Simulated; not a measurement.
# AlP (F-43m) under uniaxial strain along [001], part 3 of 3

Wanted: the shifts of the zone-centre modes of AlP (F-43m) with strain.

DFT LDA, scalar-relativistic, plane waves, PAW; PAW set soft_1.

So far, highest optical mode at the zone centre (no LO-TO term) (cm⁻¹): step 4 (zone-centre response at rest) 440; step 6 (strain 4 %) 436.

The database entry behind the starting cell differs from later determinations by our own check (0.1 to 0.3 % short, probably kX units), so it need not match the best structure at ambient conditions.

## Step 8: Zone-centre modes of the member: uniaxial strain of -4 % along [001]

The zone-centre modes follow for uniaxial strain of -4 % along [001], with the response to a field.

The input, input.yaml:

```yaml
crystal:
  lattice:
    - [0.0, 2.7557957709, 2.6082710544]
    - [2.7557957709, 0.0, 2.6082710544]
    - [2.7557957709, 2.7557957709, 0.0]
  atoms:
    - { symbol: Al, position: [0.0, 0.0, 0.0] }
    - { symbol: P, position: [0.75, 0.75, 0.75] }
kpoints:
  mp_grid: { grid: [12, 12, 12] }
hamiltonian:
  xc: lda
  pseudopotentials: { kind: paw, paw: { folder: soft_1 }, xc_functional: pbe }
scf:
  occupations: { method: fixed }
output:
  eigenvalues: true
phonons:
  method: dfpt
  dielectric: true
  rigid_motions: translations
```

The run is started by

```console
$ dft run input.yaml --threads 4 --pin off --max-ram 10240MiB --backend cpu --events-out ev --progress --plain --runs-dir out
```

Numbers of over 12 decimals in the logs are rounded to 6 here.

The log of the run:

```text
[...]
Crystal: 2 atoms, lattice volume = 39.617 Å³
Basis set: ecut = 420 eV, 789 PW (Γ), exchange–correlation on 54×54×54 points (8 copies of the dense FFT grid, shifted against one another)
Bands: 8, of which v1, the nominal top of the filled ones, is band 4 counted from 1 (3 counted from 0)
Symmetry: 8 space group operations
k-points: 868 of 1728 (irreducible under 1 space group operation, time reversal used)
[...]
optical modes at Γ + LO–TO along q̂ = [1.0000, 0.0000, 0.0000]:
      ω (cm⁻¹)  modes    IR ((D/Å)²/amu)
[...]
optical modes at Γ + LO–TO along q̂ = [0.0000, 1.0000, 0.0000]:
      ω (cm⁻¹)  modes    IR ((D/Å)²/amu)
[...]
448.19      1             8.3652
        504.07      1             8.3652
  optical modes at Γ + LO–TO along q̂ = [0.0000, 0.0000, 1.0000]:
      ω (cm⁻¹)  modes    IR ((D/Å)²/amu)
        448.19      2            16.7304
        487.73      1             6.9782
[key lines of the parts left out:]
SCF converged after 8 iterations
Free energy (F): -1240.025095 eV
Fermi energy:    5.279831 eV
```

Run time: 43 s. Hardware: 4 threads of Arm Neoverse V2, shared host; peak memory 1.1 GiB; 2.7 min of CPU time.

This step gave:

- sum-rule residual before enforcement: 5.53e-5 eV/Å²
- miss of the charge sum rule: 6.78e-4 e
- estimated error of the dielectric tensor: 0.02393
- estimated error of the Born charges: 0.007766 e
- highest optical mode at the zone centre (no LO-TO term): 448.2 cm⁻¹
- lowest optical zone-centre mode: 438.2 cm⁻¹
- mean high-frequency dielectric constant: 8.373
- largest Born charge (third of the trace): 2.221 e
- mean static dielectric constant: 10.52
- top of the zone-centre spectrum with the field: 504.1 cm⁻¹

Without the LO-TO term. Patterns of degenerate modes are one choice out of their space. The modes at Γ (shares of kinetic energy by element, %):

```
mode  frequency (cm⁻¹)  symmetry  Al %  P %
   1               0.0  acoustic    47   53
   2               0.0  acoustic    47   53
   3               0.0  acoustic    47   53
   4             438.2        B2    53   47
   5             448.2         E    53   47
   6             448.2         E    53   47
```

Transverse modes. Lines of the infrared spectrum (strongest = 100):

```
position (cm⁻¹)  label  relative intensity
            438     B2                  42
            448      E                 100
```

Without the LO-TO term the lowest optical mode is real, 438 cm⁻¹, and the highest lies at 448.2 cm⁻¹.

## Step 9: The series together

The members are set side by side, also those not shown above.

Stress is positive in compression; energies are extrapolated to zero smearing, and E0 is that at rest; the axis is the direction of the strain; the edges not held and the atoms are relaxed in each cell. State of the crystal along the series:

```
strain (%)  stress along the axis (GPa)  free strain along [100] (%)  free strain along [010] (%)  E - E0 (meV/atom)  gap on mesh (eV)  ε∞ along the axis  ε∞ across the axis, mean  ε0 along the axis  ε0 across the axis, mean  largest Born charge in size, a third of the trace (e)  top mode with the field, highest of q along x, y and z (cm⁻¹)
        -4                        3.046                         1.43                         1.43              8.079             1.052              8.191                     8.463              10.15                     10.71                                                  2.221                                                          504.1
        -3                        2.356                         1.06                         1.06              4.612             1.141              8.214                      8.42              10.21                     10.63                                                  2.218                                                          501.8
        -2                        1.619                        0.697                        0.697              2.078             1.232              8.245                     8.383              10.29                     10.57                                                  2.216                                                          499.3
        -1                       0.8331                       0.3425                       0.3425             0.5255             1.325              8.284                     8.354              10.38                     10.53                                                  2.216                                                          496.7
         0                    -0.003553                            0                            0                  0             1.419              8.332                     8.332              10.49                     10.49                                                  2.217                                                          493.9
         1                      -0.8776                      -0.3391                      -0.3391             0.5426             1.381              8.388                     8.316              10.62                     10.46                                                   2.22                                                          494.7
         2                       -1.797                      -0.6672                      -0.6672              2.195             1.343              8.452                     8.306              10.76                     10.45                                                  2.224                                                          495.1
         3                       -2.757                      -0.9857                      -0.9857              4.994             1.305              8.525                     8.302              10.91                     10.44                                                  2.229                                                          495.2
         4                       -3.756                       -1.294                       -1.294              8.973             1.268              8.605                     8.305              11.08                     10.45                                                  2.235                                                            495
```

Without the LO-TO term; optical modes are counted from below at rest and tracked from member to member by their patterns, and modes that stay within 0.3 cm⁻¹ of each other stand once; labels, where given, are those at rest; the edges not held and the atoms are relaxed in each cell. Optical modes along the series:

```
strain (%)  optical mode 1 T2, doublet (cm⁻¹)  optical mode 2 T2, singlet (cm⁻¹)
        -4                              448.2                              438.2
        -3                              446.5                              439.2
        -2                              444.6                              439.9
        -1                              442.5                              440.2
         0                              440.1                              440.1
         1                              437.6                              439.7
         2                              434.9                              438.9
         3                                432                              437.8
         4                                429                              436.2
```

Value and slope at zero strain of a cubic (a lower polynomial where under five rows exist) through the rows within 2 % of rest. Slopes at rest:

```
                      mode  frequency (cm⁻¹)  shift per percent of strain (cm⁻¹)  shift per GPa of compressive stress (cm⁻¹)
optical mode 1 T2, doublet             440.1                               -2.43                                        2.84
optical mode 2 T2, singlet             440.1                               -0.23                                        0.27
```

## Step 10: Results

* members: 9
* highest optical mode at the zone centre (no LO-TO term), at rest: 440.1 cm⁻¹
* Young’s modulus along [001]: 85.6 GPa
* optical mode 1 T2, doublet, shift per percent: -2.43 cm⁻¹
* optical mode 2 T2, singlet, shift per percent: -0.23 cm⁻¹

**Reading.** The stress changes by 0.86 GPa for each percent, a Young’s modulus of 86 GPa along [001]. For each percent the free edge responds with -0.34 %. The strain lowers the symmetry: the level at 440.1 cm⁻¹ splits, into 448.2 and 438.2 cm⁻¹ at -4 %. Within 2 % of rest optical mode 2 T2, singlet bends away from a straight line, so a single slope holds only near rest. The fastest shift in the table of slopes is -2.4 cm⁻¹ for each percent (optical mode 1 T2, doublet), or 2.8 cm⁻¹ for each GPa of compressive stress. For small strain, the measured shift of a line that Raman or infrared light can see, divided by its slope, estimates the stress, if the state of stress is of this kind. For infrared-active modes these slopes hold for the transverse lines; longitudinal ones carry the field and shift otherwise. These are harmonic frequencies at zero temperature: anharmonic shifts, linewidths and thermal expansion are left out. The PAW files were made for PBE; the program adapts parts of them to the functional of the run, but their partial waves stay those of PBE, an approximation that was not tested in this session. Only the zone centre was solved, so an instability at another wavevector cannot show here.

[Logs are printed without paths, hosts, clocks, repeated set-up lines and the standing remarks that a program may print on its own settings, such as how far it seeks lower states.]

[Hosts, paths, dates, database ids (printed as entryN), source tags and the programs' standing remarks are cut or masked in the printed files.]
